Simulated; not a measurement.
## N_C in C (Fd-3m), charge 0

Wanted: the geometry of N_C at charge 0 in C (Fd-3m), and the states that it brings. We take a cell of 216 host atoms with 1 C taken out and 1 N put in.

Calculated with an electronic-structure code; plane-wave PAW DFT, PBEsol and HSE06; relaxation and single points of a defect supercell.

## Step 1: The starting structure

The cell holds 216 atoms: 215 C and 1 N. Cell: a = 10.636 Å, b = 10.636 Å, c = 10.636 Å, α = 90.0°, β = 90.0°, γ = 90.0°. It derives from C (space group Fd-3m). Nearest the centre at fractional (0.417, 0.417, 0.417): N109 at 0.00 Å, C106 at 1.54 Å, C108 at 1.54 Å, C107 at 1.54 Å, C105 at 1.54 Å, C40 at 2.51 Å, C86 at 2.51 Å, C39 at 2.51 Å.

Screening for the image-charge correction: ε∞ = 5.87, ε0 = 5.87, from a response run on this crystal (DFPT, PBEsol) at that run's own cell.

The cell's shortest repeat is 10.6 Å.

The total moment is held at 1 μB.

## Step 2: Relaxing the atoms, PBEsol

Random displacements of about 0.05 Å break the site symmetry at the start, so that the relaxation can reach a distorted minimum if there is one. Forces are taken at one point at (¼, ¼, ¼). The electron count is odd, so at least one spin is unpaired; this run locks the moment at 1 μB.

File q0_M1.relax/input.yaml:

```yaml
crystal:
  lattice:
    - [3.54539144, 0.0, 0.0]
    - [0.0, 3.54539144, 0.0]
    - [0.0, 0.0, 3.54539144]
  atoms:
    - { symbol: C, position: [0.0, 0.0, 0.0] }
    - { symbol: C, position: [0.0, 0.5, 0.5] }
    - { symbol: C, position: [0.5, 0.0, 0.5] }
    - { symbol: C, position: [0.5, 0.5, 0.0] }
    - { symbol: C, position: [0.25, 0.25, 0.25] }
    - { symbol: C, position: [0.25, 0.75, 0.75] }
    - { symbol: C, position: [0.75, 0.25, 0.75] }
    - { symbol: C, position: [0.75, 0.75, 0.25] }
  supercell: [3, 3, 3]
  defects: [{ substitution: { at: 108, symbol: "N" } }]
basis:
  ecutwfc: 420
  xc_grid: 2
hamiltonian:
  xc: pbesol
kpoints:
  mp_grid: { grid: [1, 1, 1], shift: [0.25, 0.25, 0.25] }
magnetization:
  spin_polarized: true
  initial_magnetization: 1
  spin_locking: { lock_magnetization: hard }
scf:
  occupations: { method: fixed }
  max_iter: 100
output:
  forces: true
  charged_corrections:
    epsilon: 5.87
    static_epsilon: 5.87
    defect_position: [0.416667, 0.416667, 0.416667]
relax:
  f_tol: 0.02
  max_steps: 60
  random_displacement: { amplitude: 0.05, seed: 12 }
checkpoint:
  write: "../q0_M1.relax.run"
  compress: false
  write_wavefunctions: true
  write_every: 100000
```

On the command line:

```console
$ dft run input.yaml --threads 10 --pin off --max-ram 65945MiB --backend cuda --events-out ev --progress --plain --runs-dir out
```

Numbers of over 12 decimals in the logs are rounded to 6 here.

Log:

```text
[... repeated set-up lines and file paths are left out, and long positions are rounded to six places ...]
Engine: dft, x86_64-unknown-linux-gnu
Pseudopotentials: kind: paw
Pseudopotential: C, paw, valence charge 4, recommended cutoff 420 eV (normal), C.paw
Pseudopotential: N, paw, valence charge 5, recommended cutoff 420 eV (normal), N.paw
Functional definition: PBEsol
  exchange = pbesol_x
  correlation = pbesol_c
device memory: the entry about to start is reckoned to put 10.3 GiB on a device that reports 78.6 GiB free
GPU FFT provider: cuFFT
GPU libraries: cuBLAS 13.8.2, cuFFT 12.4.0, cuSOLVER 12.3.4
Crystal: 216 atoms, lattice volume = 1203.251 Å³
Basis set: ecut = 420 eV, 23583 PW (Γ), exchange–correlation on 144×144×144 points (8 copies of the dense FFT grid, shifted against one another)
Bands: 649, of which v1, the nominal top of the filled ones, is band 433 counted from 1 (432 counted from 0)
Symmetry: 1 space group operations
k-points: 1
Non-local potential: C, projectors of the file, l = 0: 2, l = 1: 2, l = 2: 1
Non-local potential: N, projectors of the file, l = 0: 2, l = 1: 2, l = 2: 1
PAW form: soft (Blöchl's): semilocal exchange-correlation on the pseudo side does not see the compensation charge
PAW frozen core: C, regenerated for the run's functional, and the local potential with it (the file was generated under x = pbe(κ = 0.804, μ = 0.219515), c = pbe(β = 0.066725))
PAW frozen core: N, regenerated for the run's functional, and the local potential with it (the file was generated under x = pbe(κ = 0.804, μ = 0.219515), c = pbe(β = 0.066725))
PAW one-centre angular grid: C, 110 points (default); XC on 64 Gauss nodes
PAW one-centre angular grid: N, 110 points (default); XC on 64 Gauss nodes
Initial density: superposition of atomic densities (chi_scale 0.1, normalization cell, long waves kept (reshape's long-wave potential 0.20 eV rms))
Starting moments: Σ|m| = 1 μB on 216 of 216 sites
Initial wavefunctions: pseudopotential atomic-orbital guess
GPU buffer pool allocated for 373248 grid points (all kernels)
GPU transforms: local potential and band sums: pruned to the plane-wave sphere, on 72×72×72
Functional: x = pbesol(κ = 0.804, μ = 0.123457), c = pbesol(β = 0.046)
SCF iter   1: F=—  HF=-53457.413316 eV  |F-HF|=—  |Δ(HF+E_count)|=         —  Δρ=7.18e-2 (↑7.16e-2 ↓7.18e-2)  dr2=1.84e2  dr2_m=3.28e-3  M=1.000 μB ∫|m|=1.000 μB  β_m=0.30  ethr=3.10e-3  ⟨swp⟩=4.0  Hψ=4334  notcnv=0  defer=422
preconditioner: auto → Resta (q_TF=auto, 2.582 Å⁻¹)  ε∞=4.3  [insulator: Δε(μ)=0.057 eV  Ē_g=17.305 eV  n_scr=364 (ndim 8)  ℏωp=31.5 eV  f_vac=0.000  ε∞_Penn≈4.3]
spin=Collinear: Resta preconditioning applied to the charge; magnetization (m = ρ↑ − ρ↓) channel mixes plain (no charge-response kernel on spin).
SCF iter   2: F=—  HF=-53428.844654 eV  |F-HF|=—  |Δ(HF+E_count)|=    2.86e1  Δρ=5.19e-2 (↑5.17e-2 ↓5.19e-2)  dr2=9.49e1  dr2_m=6.48e-3  M=1.000 μB ∫|m|=1.002 μB  β_m=0.65  ethr=3.10e-3  ⟨swp⟩=3.0  Hψ=2199  notcnv=0  defer=413
SCF iter   3: F=—  HF=-53395.777856 eV  |F-HF|=—  |Δ(HF+E_count)|=    3.31e1  Δρ=5.42e-3 (↑5.31e-3 ↓5.42e-3)  dr2=1.12e0  dr2_m=4.31e-3  M=1.000 μB ∫|m|=1.090 μB  β_m=0.64  ethr=3.10e-3  ⟨swp⟩=3.0  Hψ=1787  notcnv=0  defer=421
SCF iter   4: F=—  HF=-53395.783401 eV  |F-HF|=—  |Δ(HF+E_count)|=   5.55e-3  Δρ=2.48e-3 (↑2.48e-3 ↓2.23e-3)  dr2=1.24e-1  dr2_m=2.81e-3  M=1.000 μB ∫|m|=1.086 μB  β_m=0.79  ethr=1.30e-4  ⟨swp⟩=3.0  Hψ=2188  notcnv=0  defer=429
SCF iter   5: F=—  HF=-53395.875212 eV  |F-HF|=—  |Δ(HF+E_count)|=   9.18e-2  Δρ=7.50e-4 (↑7.50e-4 ↓6.85e-4)  dr2=2.17e-2  dr2_m=1.38e-4  M=1.000 μB ∫|m|=1.070 μB  β_m=0.75  ethr=1.44e-5  ⟨swp⟩=4.0  Hψ=1759  notcnv=0  defer=429
SCF iter   6: F=—  HF=-53395.877254 eV  |F-HF|=—  |Δ(HF+E_count)|=   2.04e-3  Δρ=1.42e-4 (↑1.42e-4 ↓1.25e-4)  dr2=6.13e-4  dr2_m=1.07e-5  M=1.000 μB ∫|m|=1.072 μB  β_m=0.79  ethr=2.51e-6  ⟨swp⟩=3.0  Hψ=1755  notcnv=0  defer=429
SCF iter   7: F=—  HF=-53395.878394 eV  |F-HF|=—  |Δ(HF+E_count)|=   1.14e-3  Δρ=4.60e-5 (↑4.60e-5 ↓3.26e-5)  dr2=5.19e-5  dr2_m=2.84e-6  M=1.000 μB ∫|m|=1.074 μB  β_m=0.79  ethr=7.09e-8  ⟨swp⟩=2.5  Hψ=2164  notcnv=0  defer=425
SCF iter   8: F=—  HF=-53395.878409 eV  |F-HF|=—  |Δ(HF+E_count)|=   1.49e-5  Δρ=1.22e-5 (↑1.22e-5 ↓9.90e-6)  dr2=3.27e-6  dr2_m=1.43e-7  M=1.000 μB ∫|m|=1.074 μB  β_m=0.83  ethr=1.16e-9  ⟨swp⟩=3.5  Hψ=3037  notcnv=0
SCF iter   9: F=-53395.878411 eV  HF=-53395.878411 eV  |F-HF|=1.44e-7  |Δ(HF+E_count)|=   1.84e-6  Δρ=3.03e-6 (↑3.03e-6 ↓2.22e-6)  dr2=2.99e-7  dr2_m=1.86e-8  M=1.000 μB ∫|m|=1.075 μB  ethr=3.78e-10  ⟨swp⟩=3.0  Hψ=2241  notcnv=0
SCF 1 converged in 9 iterations: F = -53395.878411 eV  dr2 = 2.99e-7
  greatest PAW one-centre occupation: 0.838 electrons in one spin orbital (limit 2), on the N atom at site 108 (counted from 0), in its partial waves of l = 0
relax step   1: F+E_penalty+E_count = -53395.87841107 eV  Δ(F+E_penalty+E_count) = +0.000e0 eV  max|allowed force component| = 3.422e0 eV/Å  Δτ_max = 0.0000 Å  (9 SCF iters, dr2 threshold 1.00e-5 eV, accepted)
[... the SCF cycles and remarks between the steps are left out from here to the last step ...]
relax step   2: F+E_penalty+E_count = -53405.44913648 eV  Δ(F+E_penalty+E_count) = -9.571e0 eV  max|allowed force component| = 1.838e0 eV/Å  Δτ_max = 0.0624 Å  (6 SCF iters, dr2 threshold 1.00e-4 eV, accepted)
relax step   3: F+E_penalty+E_count = -53407.68801079 eV  Δ(F+E_penalty+E_count) = -2.239e0 eV  max|allowed force component| = 1.960e0 eV/Å  Δτ_max = 0.2000 Å  (7 SCF iters, dr2 threshold 1.00e-4 eV, accepted)
relax step   4: F+E_penalty+E_count = -53408.28837673 eV  Δ(F+E_penalty+E_count) = -6.004e-1 eV  max|allowed force component| = 1.069e0 eV/Å  Δτ_max = 0.1208 Å  (6 SCF iters, dr2 threshold 1.00e-4 eV, accepted)
relax step   5: F+E_penalty+E_count = -53408.32897709 eV  Δ(F+E_penalty+E_count) = -4.060e-2 eV  max|allowed force component| = 1.060e-1 eV/Å  Δτ_max = 0.0311 Å  (5 SCF iters, dr2 threshold 1.00e-4 eV, accepted)
relax step   6: F+E_penalty+E_count = -53408.33016292 eV  Δ(F+E_penalty+E_count) = -1.186e-3 eV  max|allowed force component| = 3.830e-2 eV/Å  Δτ_max = 0.0051 Å  (5 SCF iters, dr2 threshold 7.03e-7 eV, accepted)
SCF iter   1: F=—  HF=-53408.329519 eV  |F-HF|=—  |Δ(HF+E_count)|=         —  Δρ=6.22e-5 (↑6.22e-5 ↓5.71e-5)  dr2=8.45e-5  dr2_m=3.16e-6  M=1.000 μB ∫|m|=1.120 μB  β_m=0.30  ethr=1.01e-7  ⟨swp⟩=4.5  Hψ=2414  notcnv=0  defer=429
SCF iter   2: F=—  HF=-53408.330288 eV  |F-HF|=—  |Δ(HF+E_count)|=   7.69e-4  Δρ=4.33e-5 (↑4.33e-5 ↓3.95e-5)  dr2=3.67e-5  dr2_m=1.66e-6  M=1.000 μB ∫|m|=1.120 μB  β_m=0.60  ethr=9.77e-9  ⟨swp⟩=2.0  Hψ=1326  notcnv=0  defer=412
SCF iter   3: F=—  HF=-53408.330279 eV  |F-HF|=—  |Δ(HF+E_count)|=   9.56e-6  Δρ=5.36e-6 (↑5.36e-6 ↓4.90e-6)  dr2=5.98e-7  dr2_m=3.58e-8  M=1.000 μB ∫|m|=1.120 μB  β_m=0.63  ethr=4.25e-9  ⟨swp⟩=2.0  Hψ=1751  notcnv=0  defer=412
iter 4 did not close the SCF: its close was put off for a magnetic moment that had not settled (scf_convergence_deferred on its scf_iter line)
SCF iter   4: F=-53408.330279 eV  HF=-53408.330279 eV  |F-HF|=6.27e-9  |Δ(HF+E_count)|=   7.98e-8  Δρ=1.23e-6 (↑1.16e-6 ↓1.23e-6)  dr2=3.79e-8  dr2_m=1.57e-9  M=1.000 μB ∫|m|=1.120 μB  β_m=0.75  ethr=1.16e-11  ⟨swp⟩=4.0  Hψ=3055  notcnv=0
SCF iter   5: F=-53408.330279 eV  HF=-53408.330279 eV  |F-HF|=1.19e-9  |Δ(HF+E_count)|=   4.42e-9  Δρ=2.92e-7 (↑2.84e-7 ↓2.92e-7)  dr2=3.08e-9  dr2_m=7.62e-11  M=1.000 μB ∫|m|=1.120 μB  ethr=4.38e-12  ⟨swp⟩=1.0  Hψ=3058  notcnv=0
SCF 7 converged in 5 iterations: F = -53408.330279 eV  dr2 = 3.08e-9
relax step   7: F+E_penalty+E_count = -53408.33027875 eV  Δ(F+E_penalty+E_count) = -1.158e-4 eV  max|allowed force component| = 8.755e-3 eV/Å  Δτ_max = 0.0019 Å  (5 SCF iters, accepted)
NSCF: frozen V_eff on 1 k-points
the band table was solved once a step of the walk had ended and its energy, with any forces and stress, was formed, with the checks that follow a solve (7331 applications of the Hamiltonian). They found nothing against the state; [...]
SCF converged after 5 iterations
Magnetization: 1.0000 μB (433.0000 up, 432.0000 down)
Absolute magnetization: 1.1208 μB (∫|ρ↑−ρ↓|, with the PAW one-centre terms)
Spin contamination: 0.0024 ħ² per cell (⟨S²⟩ above its minimum at these occupations)
Per-site moments (μB) at R_I (Å): [(2.810485654747961e-5, 0.632471), (6.042463881073422e-5, 0.633035), (5.906321290614058e-6, 0.632630), [... 213 left out ...]
Free energy (F): -53408.330279 eV
Harris-Foulkes:  -53408.330279 eV  (|F-HF|=1.19e-9)
Internal energy: -53408.330279 eV  (E = F + TS)
E sigma→0 (E₀):  -53408.330279 eV
Fermi energy:    16.142722 (↑ 16.142722, ↓ 13.328865) eV
--- Per-component energies (eV) ---
  E_band       = 3884.072483
  E_kinetic    = 20044.028917
  E_local      = -13109.297443  (includes V_loc(G=0)·N_el)
  E_nonlocal   = 5809.346820
  E_hartree    = 2850.775304
  E_xc         = -10492.942864
  E_vxc        = -13069.714955  (∫ρ·V_xc dr)
  E_paw        = -20630.871116  (= ΣΔE_a)
  E_vpaw       = -1491.843055  (= ΣTr[D̂ρ^β])
  E_aug_tail   = 0.001864  (compensation charges beyond the density's cutoff)
  E_ewald      = -37883.936468
  E_core_change = 4.564708  (= ΣΔE_core)
  E_smearing   = -0.000000  (= −TS)
  E_closure    = -0.000000  (closes the sum)
  Σ components = -53408.330279   (vs F -53408.330279, Δ=0.00e0)
--- Forces (eV/Å), atoms counted from 1 ---
  atom   1  C     -0.00032879    -0.00015752    -0.00017717
  atom   2  C     -0.00051423    -0.00021316    -0.00077267
  [... 13 atoms left out ...]
  atom  16  C     -0.00540785    -0.00095506    -0.00046888
  [... 14 atoms left out ...]
  atom  31  C      0.00333889     0.00092429     0.00338432
  [... 8 atoms left out ...]
  atom  40  C      0.00201030    -0.00168244    -0.00291877
  [... 45 atoms left out ...]
  atom  86  C      0.00095574    -0.00191403    -0.00338969
  [... 1 atom left out ...]
  atom  88  C     -0.00068741     0.00304214     0.00116895
  [... 16 atoms left out ...]
  atom 105  C      0.00748237     0.00074650     0.00875470
  atom 106  C     -0.00198508    -0.00271031    -0.00132425
  atom 107  C     -0.00575743     0.00464618     0.00486831
  atom 108  C      0.00222866    -0.00205429    -0.00187175
  atom 109  N      0.00304768    -0.00100901     0.00338823
  [... 107 atoms left out ...]
  max |Σ_I F_I| component: 1.67e-5 eV/Å
--- Band table (eV) ---
  k-point 0 ↑: bands = ["-8.1272", "-7.7270", "-7.4423", "-7.4358", [... 641 left out ...] "24.1030", "24.1288", "24.1309", "24.1414"]
  k-point 0 ↓: bands = ["-8.0848", "-7.6946", "-7.4404", "-7.4277", [... 641 left out ...] "24.1120", "24.1344", "24.1399", "24.1458"]
--- Relaxed structure (7 steps of the walk, 7 accepted, 0 SCFs on fresh bases) ---
  F+E_penalty+E_count = -53408.33027875 eV   max|allowed force component| = 8.755e-3 eV/Å
  atoms:
    - { symbol: C, position: [4.5072940308944564e-5, 0.000110, -0.000318] }
    - { symbol: C, position: [-1.4701772031719844e-5, 0.166834, 0.166382] }
    [... 13 atoms left out ...]
    - { symbol: C, position: [0.251217, 0.251812, 0.416743] }
    [... 14 atoms left out ...]
    - { symbol: C, position: [0.247782, 0.417672, 0.247419] }
    [... 8 atoms left out ...]
    - { symbol: C, position: [0.247770, 0.585649, 0.415363] }
    [... 45 atoms left out ...]
    - { symbol: C, position: [0.419031, 0.248203, 0.584809] }
    [... 1 atom left out ...]
    - { symbol: C, position: [0.585178, 0.248183, 0.418658] }
    [... 16 atoms left out ...]
    - { symbol: C, position: [0.331517, 0.337515, 0.331150] }
    - { symbol: C, position: [0.331514, 0.501946, 0.495474] }
    - { symbol: C, position: [0.513125, 0.320059, 0.512735] }
    - { symbol: C, position: [0.495823, 0.501938, 0.331157] }
    - { symbol: N, position: [0.404630, 0.428940, 0.404274] }
    [... 107 atoms left out ...]
```

Run time: 16 s. Hardware: 1 × NVIDIA H100 80GB HBM3 with 10 threads of AMD EPYC 7R13 (Zen 3), shared host; peak memory 2.9 GiB; 50 s of CPU time.

Step by step:

| step | energy less that of the first step (eV) | largest force component (eV/Å) |
| --- | --- | --- |
| 1 | 0.0000 | 3.4224 |
| 2 | -9.5707 | 1.8376 |
| 3 | -11.8096 | 1.9600 |
| 4 | -12.4100 | 1.0685 |
| 5 | -12.4506 | 0.1060 |
| 6 | -12.4518 | 0.0383 |
| 7 | -12.4519 | 0.0088 |

The atoms that moved most (Å, from the sites as typed, ahead of the random displacement, the mean shift of all atoms taken out):

| atom | dx | dy | dz | length |
| --- | --- | --- | --- | --- |
| C107 | 0.140 | -0.142 | 0.139 | 0.243 |
| N109 | -0.128 | 0.130 | -0.128 | 0.223 |
| C108 | -0.044 | 0.020 | -0.019 | 0.052 |
| C106 | -0.019 | 0.020 | -0.044 | 0.052 |
| C105 | -0.019 | 0.044 | -0.019 | 0.051 |
| C88 | 0.020 | -0.020 | 0.025 | 0.038 |
| C86 | 0.025 | -0.020 | 0.020 | 0.038 |
| C111 | 0.019 | -0.025 | 0.019 | 0.037 |

The largest force component ends at 0.0088 eV/Å, within the tolerance of 0.02 eV/Å. The energy fell by 12.45 eV, counted from the randomly displaced start.

Neighbours of N109 at the end:

| atom | distance (Å) |
| --- | --- |
| C108 | 1.466 |
| C106 | 1.466 |
| C105 | 1.468 |
| C107 | 2.001 |
| C102 | 2.361 |
| C40 | 2.361 |
| C31 | 2.362 |
| C112 | 2.494 |
| C110 | 2.494 |
| C39 | 2.495 |
| C103 | 2.495 |
| C16 | 2.496 |
| C78 | 2.496 |

[end of part 1 of 3]

[Logs are printed without paths, hosts, clocks, repeated set-up lines and the standing remarks that a program may print on its own settings, such as how far it seeks lower states.]

[Hosts, paths, dates, database ids (printed as entryN), source tags and the programs' standing remarks are cut or masked in the printed files.]

[A defect's name tells the site on which it was built; relaxed atoms can leave that site.]

[For some hosts the program warned that the k-mesh of the response run may be too coarse for force constants and the static dielectric constant; such warnings are not shown here.]
